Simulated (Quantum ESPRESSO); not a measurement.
Computed results, one entry a study.

O K ELNES/XANES of Al2O3 (Corundum, R-3c) from DFT. Symmetry: R-3c, No. 167, trigonal system. Conventional cell: a = 4.760 Å, b = 4.760 Å, c = 12.996 Å, α = 90.00°, β = 90.00°, γ = 120.00°. Nearest to Al lie 6 O at 1.85 to 1.97 Å. Nearest to O lie 4 Al at 1.85 to 1.97 Å. Farther neighbours and most contacts between anions are not listed. The calculation used X-ray absorption near-edge structure, plane-wave PAW PBE, one-electron final states by a Lanczos continued fraction (and 3 further levels or steps) in Quantum ESPRESSO 7.5, with absorber element O, edge K, core hole FCH, operator dipole, 7×7×7 k-mesh, broadening Lorentzian half width 0.4 eV, core width tabulated 0.1559 eV, cutoff 50 Ry, hole distance 4.76 Å in one of its runs. The absorber and edge are O K, atom 5 of the ground-state input (counted from 1). The surroundings are 2 Al at 1.85 Å and 2 Al at 1.97 Å (4-fold, site symmetry 2), the highest intensity below 16 eV is 7.3 eV above the zero, height 2.67 and the photon energy of the zero, with the added terms is 532.6 eV (raw 541.5 eV; uncertain by a few eV). The O K edge of atom 5, with 2 Al at 1.85 Å and 2 Al at 1.97 Å (4-fold, site symmetry 2), has its highest intensity of the first 16 eV at 7.3 eV above the zero, near 540 eV in photon energy (uncertain by a few eV), 2.7 times the mean level of the first 20 eV (Lorentzian half width 0.4 eV). With each curve scaled to its own mean, the area from −2 to 6 eV with the hole is 7.7 against 4.4, and the centre of weight from −1 to 20 eV moves by -1.1 eV: the hole pulls the absorber's empty states down. The holes are only 4.8 Å apart, so the shape is probably not converged with cell size; no larger cell was run here. The structure is a published determination, not relaxed.

```
CELL_PARAMETERS angstrom
2.38025 1.37424 4.33187
-2.38025 1.37424 4.33187
0.00000 -2.74848 4.33187
ATOMIC_POSITIONS crystal
Al 0.85216 0.85216 0.85216
Al 0.64784 0.64784 0.64784
Al 0.14784 0.14784 0.14784
Al 0.35216 0.35216 0.35216
O 0.05668 0.75000 0.44332
O 0.75000 0.44332 0.05668
O 0.44332 0.05668 0.75000
O 0.94332 0.25000 0.55668
O 0.25000 0.55668 0.94332
O 0.55668 0.94332 0.25000
```

Wall times in the study that this comes from, which may hold more runs than are used here (PBE, Al2O3, 10 atoms), on shared hosts:

| program | run | k-mesh | cutoff | core hole | hardware | runs | wall time |
| --- | --- | --- | --- | --- | --- | --- | --- |
| Quantum ESPRESSO's pw.x | SCF | 7×7×7 | 50 Ry | – | 8 MPI ranks of Arm Neoverse V2 | 1 | 62 s |
| Quantum ESPRESSO's xspectra.x | absorption spectrum | 6×6×6 | 50 Ry | – | 8 MPI ranks of Arm Neoverse V2 | 1 | 93 s |
| Quantum ESPRESSO's xspectra.x | a stored spectrum broadened anew | 6×6×6 | 50 Ry | – | 1 thread of Arm Neoverse V2 | 1 | 7.9 s |
| Quantum ESPRESSO's pw.x | SCF | 5×5×5 | 50 Ry | – | 8 MPI ranks of Arm Neoverse V2 | 1 | 18 s |
| Quantum ESPRESSO's ld1.x | pseudopotential | – | – | FCH | 1 thread of Arm Neoverse V2 | 1 | 0.65 s |
| Quantum ESPRESSO's pw.x | SCF | 5×5×5 | 50 Ry | FCH | 8 MPI ranks of Arm Neoverse V2 | 1 | 29 s |
| Quantum ESPRESSO's xspectra.x | absorption spectrum | 7×7×7 | 50 Ry | FCH | 8 MPI ranks of Arm Neoverse V2 | 1 | 2.8 min |
| Quantum ESPRESSO's xspectra.x | a stored spectrum broadened anew | 7×7×7 | 50 Ry | FCH | 1 thread of Arm Neoverse V2 | 2 | 13 s each |
| Quantum ESPRESSO's xspectra.x | absorption spectrum (altered settings) | 4×4×4 | 50 Ry | FCH | 8 MPI ranks of Arm Neoverse V2 | 1 | 38 s |
| Quantum ESPRESSO's pw.x | SCF | 5×5×5 | 50 Ry | XCH | 8 MPI ranks of Arm Neoverse V2 | 1 | 29 s |

Each time is that of one step. Some steps read the files of earlier runs, which need not all be listed here.

[Logs are printed without paths, hosts, clocks, repeated set-up lines and the standing remarks that a program may print on its own settings, such as how far it seeks lower states.]

[Hosts, paths, dates, database ids (printed as entryN), source tags and the programs' standing remarks are cut or masked in the printed files.]

[Lists of maxima count a maximum above −3 eV only where it reaches 4 % of the highest in the window and stands out from its surroundings by 2 % of it (1.5 % where it reaches 55 %); shoulders and weaker maxima are passed over, and of the rest the first, up to two pre-edge ones and the few strongest are named.]
